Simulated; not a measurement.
**Vibrations at H_i in CaWO4 (I4_1/a)**

Which modes are local to H_i in CaWO4 (I4_1/a), and how do they shift with mass?

Method: plane-wave PAW DFT, PBEsol; finite-displacement force constants among the atoms nearest to a defect, the others at rest.

### 1. The structure

The cell holds 145 atoms: 24 Ca, 24 W, 96 O and 1 H. Its edges and angles: a = 13.462 Å, b = 13.462 Å, c = 20.193 Å, α = 134.3°, β = 134.3°, γ = 66.6°. It derives from CaWO4 (space group I4_1/a). Nearest the centre at fractional (0.768, 0.518, 0.500): H145 at 1.08 Å, O126 at 1.79 Å, O89 at 1.88 Å, O93 at 2.05 Å, O130 at 2.12 Å, O131 at 2.34 Å, O96 at 2.35 Å, W123 at 2.51 Å. The cell carries charge +1.

The cell's shortest repeat is 12.4 Å.

### 2. Vibrational modes, charge +1

Displacing only the atoms next to the defect is far cheaper than the whole cell and serves for modes that stay there; each atom costs up to six self-consistent solves.

The 6 atoms nearest to the defect's light atom are displaced in turn, the others stay at rest.

phon.qp1/input.yaml

```yaml
crystal:
  lattice:
    - [-5.22304128, 5.22304128, 11.25480053]
    - [5.22304128, -5.22304128, 11.25480053]
    - [7.83456193, 7.83456193, -16.8822008]
  atoms:
    - { symbol: Ca, position: [0.12526932458, 0.37573849443, 0.16721822007] }
    - { symbol: Ca, position: [0.25329025428, 0.25114653888, 0.00304472063] }
[... 4 atom lines left out ...]
    - { symbol: O, position: [0.30856657746, 0.24952083069, 0.14671025992] }
[... 4 atom lines left out ...]
    - { symbol: O, position: [0.47276971801, 0.42228046784, 0.20708536373] }
    - { symbol: Ca, position: [0.12860433737, 0.37592730897, 0.50192823185] }
[... 15 atom lines left out ...]
    - { symbol: O, position: [0.09059019268, 0.3776560625, 0.70211760926] }
[... 12 atom lines left out ...]
    - { symbol: O, position: [0.3364290577, 0.53286512002, 0.30411116007] }
[... 13 atom lines left out ...]
    - { symbol: O, position: [0.04447810526, 0.59196076703, 0.53173291529] }
[... 4 atom lines left out ...]
    - { symbol: Ca, position: [0.12369706405, 0.87447974689, 0.83050437363] }
[... 2 atom lines left out ...]
    - { symbol: W, position: [-0.00189309531, 0.49149625925, 0.66696891052] }
[... 3 atom lines left out ...]
    - { symbol: O, position: [0.01511563404, 0.57921401881, 0.83168550465] }
[... 2 atom lines left out ...]
    - { symbol: O, position: [0.11193542263, 0.65628484859, 0.79050072706] }
[... 1 atom line left out ...]
    - { symbol: Ca, position: [0.62789427986, 0.37673260018, 0.16926240055] }
[... 6 atom lines left out ...]
    - { symbol: O, position: [0.54052444203, 0.09371957328, 0.1998978786] }
[... 1 atom line left out ...]
    - { symbol: O, position: [0.91181740073, 0.20380998798, 0.30121646973] }
    - { symbol: O, position: [0.6233617471, 0.16572375412, 0.13490513559] }
[... 1 atom line left out ...]
    - { symbol: Ca, position: [0.61105133606, 0.36739683181, 0.49578010225] }
    - { symbol: Ca, position: [0.75176263825, 0.24625050938, 0.33140784782] }
[... 2 atom lines left out ...]
    - { symbol: O, position: [0.59969654899, 0.39154130664, 0.38159987858] }
[... 1 atom line left out ...]
    - { symbol: O, position: [0.81151158679, 0.25881739913, 0.48623955574] }
[... 1 atom line left out ...]
    - { symbol: O, position: [0.76195097742, 0.4644410735, 0.37441762465] }
[... 2 atom lines left out ...]
    - { symbol: O, position: [0.97375114712, 0.42059610294, 0.54215227284] }
[... 8 atom lines left out ...]
    - { symbol: O, position: [0.74441035084, 0.45859541524, 0.69566699717] }
[... 8 atom lines left out ...]
    - { symbol: O, position: [0.83911730061, 0.53563699895, 0.30810956513] }
[... 6 atom lines left out ...]
    - { symbol: Ca, position: [0.62439387434, 0.87669432447, 0.49838701681] }
[... 1 atom line left out ...]
    - { symbol: W, position: [0.87870946069, 0.63082440724, 0.50114203989] }
    - { symbol: W, position: [0.50336620703, 0.5013117072, 0.33788610561] }
[... 1 atom line left out ...]
    - { symbol: O, position: [0.8100977899, 0.53208296833, 0.61293526266] }
    - { symbol: O, position: [0.79447403215, 0.74837014201, 0.46781556025] }
    - { symbol: O, position: [0.53567811825, 0.59186379275, 0.52675228528] }
[... 1 atom line left out ...]
    - { symbol: O, position: [0.90678828528, 0.70762693547, 0.63037957019] }
    - { symbol: O, position: [0.61697091622, 0.66863389449, 0.46534113781] }
[... 2 atom lines left out ...]
    - { symbol: Ca, position: [0.74528867208, 0.76316208079, 0.66878316083] }
[... 4 atom lines left out ...]
    - { symbol: O, position: [0.78748653697, 0.74021789176, 0.79518925781] }
[... 1 atom line left out ...]
    - { symbol: O, position: [0.75368573881, 0.96662694267, 0.7018794013] }
[... 2 atom lines left out ...]
    - { symbol: O, position: [0.9637565026, 0.92043643582, 0.86438453656] }
    - { symbol: H, position: [0.74246532328, 0.48545520205, 0.52375801487] }
  host:
    repeats: [2, 2, 3]
    atoms:
      - { symbol: Ca, position: [0.25, 0.75, 0.5] }
      - { symbol: Ca, position: [0.5, 0.5, 0.0] }
      # ... 10 more atoms of the perfect host
total_charge: 1
basis:
  ecutwfc: 420
  xc_grid: 2
hamiltonian:
  xc: pbesol
kpoints:
  mp_grid: { grid: [1, 1, 1] }
scf:
  occupations: { method: fermi_dirac, width: 0.01 }
  max_iter: 80
output: {}
checkpoint:
  read: "../qp1.relax_smeared.run"
  write: "../phon.qp1.run"
  compress: false
  write_wavefunctions: false
  write_every: 100000
phonons:
  supercell: [1, 1, 1]
  displaced_sites: [63, 84, 88, 90, 125, 144]
```

Launch:

```bash
dft run input.yaml --threads 4 --pin off --max-ram 15073MiB --backend cpu --events-out ev --progress --plain --runs-dir out
```

Numbers of over 12 decimals in the logs are rounded to 6 here.

What it wrote:

```text
[... repeated set-up lines and file paths are left out, and long positions are rounded to six places ...]
Engine: dft, aarch64-unknown-linux-gnu
Pseudopotentials: kind: paw
Pseudopotential: Ca, paw, valence charge 10, recommended cutoff 420 eV (normal), Ca.paw
Pseudopotential: W, paw, valence charge 14, recommended cutoff 420 eV (normal), W.paw
Pseudopotential: O, paw, valence charge 6, recommended cutoff 420 eV (normal), O.paw
Pseudopotential: H, paw, valence charge 1, recommended cutoff 420 eV (normal), H.paw
Functional definition: PBEsol
  exchange = pbesol_x
  correlation = pbesol_c
Crystal: 145 atoms, lattice volume = 1842.197 Å³
Basis set: ecut = 420 eV, 36007 PW (Γ), exchange–correlation on 180×180×270 points (8 copies of the dense FFT grid, shifted against one another)
Bands: 721, of which v1, the nominal top of the filled ones, is band 576 counted from 1 (575 counted from 0)
Symmetry: 1 space group operations
k-points: 1
Non-local potential: Ca, projectors of the file, l = 0: 3, l = 1: 2, l = 2: 2
Non-local potential: W, projectors of the file, l = 0: 3, l = 1: 2, l = 2: 2, l = 3: 1
Non-local potential: O, projectors of the file, l = 0: 2, l = 1: 2, l = 2: 1
Non-local potential: H, projectors of the file, l = 0: 2, l = 1: 1
PAW form: soft (Blöchl's): semilocal exchange-correlation on the pseudo side does not see the compensation charge
PAW frozen core: Ca, regenerated for the run's functional, and the local potential with it (the file was generated under x = pbe(κ = 0.804, μ = 0.219515), c = pbe(β = 0.066725))
PAW frozen core: W, regenerated for the run's functional, and the local potential with it (the file was generated under x = pbe(κ = 0.804, μ = 0.219515), c = pbe(β = 0.066725))
PAW frozen core: O, regenerated for the run's functional, and the local potential with it (the file was generated under x = pbe(κ = 0.804, μ = 0.219515), c = pbe(β = 0.066725))
PAW one-centre angular grid: Ca, 110 points (default); XC on 64 Gauss nodes
PAW one-centre angular grid: W, 590 points (default); XC on 64 Gauss nodes
PAW one-centre angular grid: O, 110 points (default); XC on 64 Gauss nodes
PAW one-centre angular grid: H, 110 points (default); XC on 64 Gauss nodes
Initial density: read from a saved state, or passed on in memory by an earlier SCF of this step, an earlier step, the calling program or the single point that the run made first
Initial wavefunctions: those read from a saved state, or passed on in memory by an earlier step or the calling program
Functional: x = pbesol(κ = 0.804, μ = 0.123457), c = pbesol(β = 0.046)
iter 1 solved again at ethr=1.47e-12 eV; its pass at ethr=3.10e-3 eV (dr2=1.70e-8 eV) is discarded
SCF iter   1: F=—  HF=-343216.383050 eV  |F-HF|=—  |Δ(HF+E_count)|=         —  Δρ=7.81e-7  dr2=1.69e-8  ethr=1.47e-12  ⟨swp⟩=2.0  Hψ=2557  notcnv=0
preconditioner: auto → Resta (q_TF=auto, 2.523 Å⁻¹)  ε∞=4.5  [insulator: Δε(μ)=3.643 eV  Ē_g=13.914 eV  σ=0.010 eV  W_gap=1.00  n_scr=488 (ndim 8)  ℏωp=26.1 eV  f_vac=0.035  D(μ)=0.00/eV (n_scr^D=0)  ε∞_Penn≈4.5]
SCF iter   2: F=—  HF=-343216.383050 eV  |F-HF|=—  |Δ(HF+E_count)|=   4.48e-9  Δρ=5.13e-7  dr2=8.33e-9  ethr=1.47e-12  ⟨swp⟩=2.0  Hψ=722  notcnv=0
SCF iter   3: F=—  HF=-343216.383050 eV  |F-HF|=—  |Δ(HF+E_count)|=   5.82e-9  Δρ=5.61e-7  dr2=6.32e-9  ethr=1.00e-12  ⟨swp⟩=2.0  Hψ=1103  notcnv=0
SCF iter   4: F=—  HF=-343216.383050 eV  |F-HF|=—  |Δ(HF+E_count)|=  3.49e-10  Δρ=6.76e-8  dr2=6.54e-11  ethr=1.00e-12  ⟨swp⟩=4.0  Hψ=3017  notcnv=0
SCF iter   5: F=-343216.383050 eV  HF=-343216.383050 eV  |F-HF|=1.16e-10  |Δ(HF+E_count)|=  2.33e-10  Δρ=4.57e-8  dr2=3.55e-11  ethr=1.00e-12  ⟨swp⟩=4.0  Hψ=2131  notcnv=0
SCF 1 converged in 5 iterations: F = -343216.383050 eV  dr2 = 3.55e-11
[...]
SCF 2 converged in 9 iterations: F = -343216.383015 eV  dr2 = 4.43e-12
[...]
SCF 8 converged in 11 iterations: F = -343216.383034 eV  dr2 = 3.79e-12
[...]
SCF 9 converged in 4 iterations: F = -343216.383027 eV  dr2 = 5.32e-12
[...]
SCF 10 converged in 11 iterations: F = -343216.383030 eV  dr2 = 3.09e-12
[...]
SCF 11 converged in 5 iterations: F = -343216.383029 eV  dr2 = 2.32e-12
[...]
SCF 12 converged in 11 iterations: F = -343216.383012 eV  dr2 = 1.43e-12
[...]
SCF 13 converged in 5 iterations: F = -343216.383030 eV  dr2 = 1.85e-12
[...]
SCF 14 converged in 9 iterations: F = -343216.383028 eV  dr2 = 4.38e-12
[...]
SCF 33 converged in 5 iterations: F = -343216.382859 eV  dr2 = 3.35e-12
[...]
SCF 34 converged in 11 iterations: F = -343216.382865 eV  dr2 = 6.64e-13
[...]
SCF 35 converged in 5 iterations: F = -343216.382870 eV  dr2 = 3.56e-12
[...]
SCF 36 converged in 11 iterations: F = -343216.382866 eV  dr2 = 4.52e-12
[...]
SCF 37 converged in 5 iterations: F = -343216.382913 eV  dr2 = 2.39e-12
SCF converged after 5 iterations
Free energy (F): -343216.383050 eV
Harris-Foulkes:  -343216.383050 eV  (|F-HF|=1.16e-10)
Internal energy: -343216.383050 eV  (E = F + TS)
E sigma→0 (E₀):  -343216.383050 eV
Fermi energy:    9.265132 eV
--- Per-component energies (eV) ---
  E_band       = -9374.297601
  E_kinetic    = 34167.818163
  E_local      = -75597.016790  (includes V_loc(G=0)·N_el)
  E_nonlocal   = 6234.565957
  E_hartree    = 26278.764958
  E_xc         = -16580.183346
  E_vxc        = -18733.442990  (∫ρ·V_xc dr)
  E_paw        = -237154.330141  (= ΣΔE_a)
  E_vpaw       = -8003.983703  (= ΣTr[D̂ρ^β])
  E_aug_tail   = 0.231877  (compensation charges beyond the density's cutoff)
  E_ewald      = -80577.795443
  E_core_change = 11.561715  (= ΣΔE_core)
  E_smearing   = -0.000000  (= −TS)
  E_closure    = 0.000000  (closes the sum)
  E_deformation_potential = 17.157017  (in the stress; not in F)
  Σ components = -343216.383050   (vs F -343216.383050, Δ=0.00e0)
--- Forces (eV/Å), atoms counted from 1 ---
  atom   1  Ca    -0.00158664     0.00008429    -0.00009476
  atom   2  Ca    -0.00013559     0.00037132    -0.00121794
  [... 83 atoms left out ...]
  atom  86  Ca    -0.00250474     0.00189016     0.00051003
  [... 2 atoms left out ...]
  atom  89  O      0.00030908    -0.00327402     0.00141735
  [... 3 atoms left out ...]
  atom  93  O     -0.00127279    -0.00158371     0.00071842
  [... 2 atoms left out ...]
  atom  96  O     -0.00726108    -0.00559245     0.00477443
  [... 26 atoms left out ...]
  atom 123  W      0.00331732     0.00456130    -0.00117062
  atom 124  W      0.00238633     0.00445885     0.00206061
  [... 1 atom left out ...]
  atom 126  O     -0.00308984    -0.00545869     0.00845388
  [... 3 atoms left out ...]
  atom 130  O     -0.00110722    -0.00075686     0.00235454
  atom 131  O      0.00031583    -0.00088358    -0.00088414
  [... 13 atoms left out ...]
  atom 145  H      0.00541346     0.00475781    -0.00403418
  max |Σ_I F_I| component: 7.15e-7 eV/Å
--- Band table (eV) ---
  k-point 0: bands = ["-66.6209", "-66.2400", "-66.1933", "-66.1479", [... 713 left out ...] "15.2401", "15.2636", "15.2696", "15.2802"]
--- Phonons: 36 displaced members + reference (amplitude 0.0025 Å, Σ member SCF iterations 266) ---
  symmetry images taken by strict's conditions (phonons.symmetry_images: auto; settled by no image being taken that strict refuses)
  force constants formed among 6 of 145 sites (W 63, Ca 84, O 88, O 90, O 125, H 144); the other 139 at rest. The modes move the named sites alone.
  the frequencies, the zero-point energy and the sums are of the block with the acoustic sum rule laid on its rows. Row sums over every site: 2.7e-4 eV/Å² at the most
  transpose residual: 3.0e-4 eV/Å²
  largest component of a force at the reference: 9.3e-3 eV/Å on a named site, 8.1e-3 eV/Å on a site at rest
  frequencies among the named sites at Γ of the cell (cm⁻¹): 191.03 201.28 213.93 222.74 262.31 264.89 279.86 287.78 312.22 330.94 350.54 385.71 632.60 717.61 773.97 998.57 1079.38 2767.77
  unstable modes among the named sites: 0
  frequencies as built, with no sum rule (cm⁻¹): 191.03 201.28 213.93 222.74 262.31 264.88 279.86 287.78 312.22 330.94 350.54 385.71 632.60 717.61 773.97 998.57 1079.38 2767.77
  zero-point energy: 0.636853 eV/cell   skipped modes (ω ≤ 0): 0
  not written: the harmonic force-constant file, the file of eigenvectors (these modes' are written with the force constants), the density of states and the dispersion, which are of every site
```

Run time: 26 min. Hardware: 4 threads of Arm Neoverse V1, shared host; peak memory 3.8 GiB; 1.7 h of CPU time.

Reading the cycles: dr2 is the Hartree energy of the density residual (eV), the measure of convergence; HF is the Harris–Foulkes estimate of the energy, which meets the free energy F at convergence.

Frequencies (cm⁻¹): 191, 201, 214, 223, 262, 265, 280, 288, 312, 331, 351, 386, 633, 718, 774, 999, 1079, 2768.

The highest modes, neighbours within 0.3 cm⁻¹ together, with the atoms that hold the largest share of the mass-weighted motion:

| mode (cm⁻¹) | modes | mostly on | share |
| --- | --- | --- | --- |
| 2768 | 1 | H145 | 0.93 |
| 1079 | 1 | H145 | 0.96 |
| 999 | 1 | H145 | 0.92 |
| 774 | 1 | O91 | 0.92 |
| 718 | 1 | O89 | 0.87 |
| 633 | 1 | O126 | 0.85 |
| 386 | 1 | 3 O atoms | 0.93 |
| 351 | 1 | 3 O atoms | 0.87 |
| 331 | 1 | 3 O atoms | 0.68 |
| 312 | 1 | O91 | 0.57 |
| 288 | 1 | O89 | 0.53 |
| 280 | 1 | 2 O atoms | 0.58 |

Displacements in the mode at 2768 cm⁻¹, the longest set to 1:

| atom | x | y | z |
| --- | --- | --- | --- |
| H145 | 0.58 | 0.77 | -0.28 |
| O126 | -0.04 | -0.05 | 0.02 |

The same force constants with one atom's mass changed (harmonic; one of equivalent atoms and modes; a selection: the three modes with most weight on each atom were tried, and rows pass where the shift fits the atom's share). 0.113 u is the muon, whose zero-point motion makes the harmonic value poor.

```
atom  mass (u)  new mass (u)  mode (cm⁻¹)  with the new mass (cm⁻¹)  old over new
H145     1.008         0.113         2768                      8013         0.345
H145     1.008         0.113         1079                      3178         0.340
H145     1.008         2.014         2768                      2022         1.369
H145     1.008         2.014         1079                       788         1.369
H145     1.008         3.016         2768                      1704         1.624
H145     1.008         3.016         1079                       680         1.587
 O89    15.999        17.999          718                       682         1.052
O126    15.999        17.999          633                       601         1.052
O126    15.999        17.999          386                       377         1.023
 O89    15.999        17.999          350                       344         1.020
 O89    15.999        17.999          288                       281         1.025
O126    15.999        17.999          265                       258         1.026
```

### 3. Results

```json
{
  "atoms displaced": "6",
  "highest modes": "2768, 1079, 999, 774 cm⁻¹",
  "highest mode lies on": "H145, share 0.93"
}
```

What this shows: The highest mode among the displaced atoms lies at 2768 cm⁻¹, with a share of 0.93 on H145. More than 3 % above the host's highest zone-centre mode (906 cm⁻¹, from a linear-response run of the host's unit cell, which may be at another functional or a lower cutoff, so it is good to some per cent) lie 2768 cm⁻¹ (H145), 1079 cm⁻¹ (H145), 999 cm⁻¹ (H145). A mode above the host's spectrum can't spread into the crystal, and holding atoms can only lower the highest mode, so that one is local unless the host has higher modes off the zone centre. In the relaxed cell the nearest neighbours of H145 are O126 at 1.02 Å, O89 at 1.64 Å and Ca85 at 2.36 Å. Deuterium moves the 2768 cm⁻¹ mode to 2022 cm⁻¹, a ratio of 1.369 against √2 = 1.414 for a hydrogen on a fixed wall. These values are harmonic: anharmonicity lowers a free stretch of hydrogen by some per cent, and for hydrogen in a short hydrogen bond or a bridge it is much larger. Limits: harmonic modes at zero temperature, the far atoms held, one cell of 145 atoms sampled at the zone centre, and PBEsol's own bond lengths, which move frequencies by a few per cent.

[Logs are printed without paths, hosts, clocks, repeated set-up lines and the standing remarks that a program may print on its own settings, such as how far it seeks lower states.]

[Hosts, paths, dates, database ids (printed as entryN), source tags and the programs' standing remarks are cut or masked in the printed files.]

[For some hosts the program warned that the k-mesh of the response run may be too coarse for force constants and the static dielectric constant; such warnings are not shown here.]
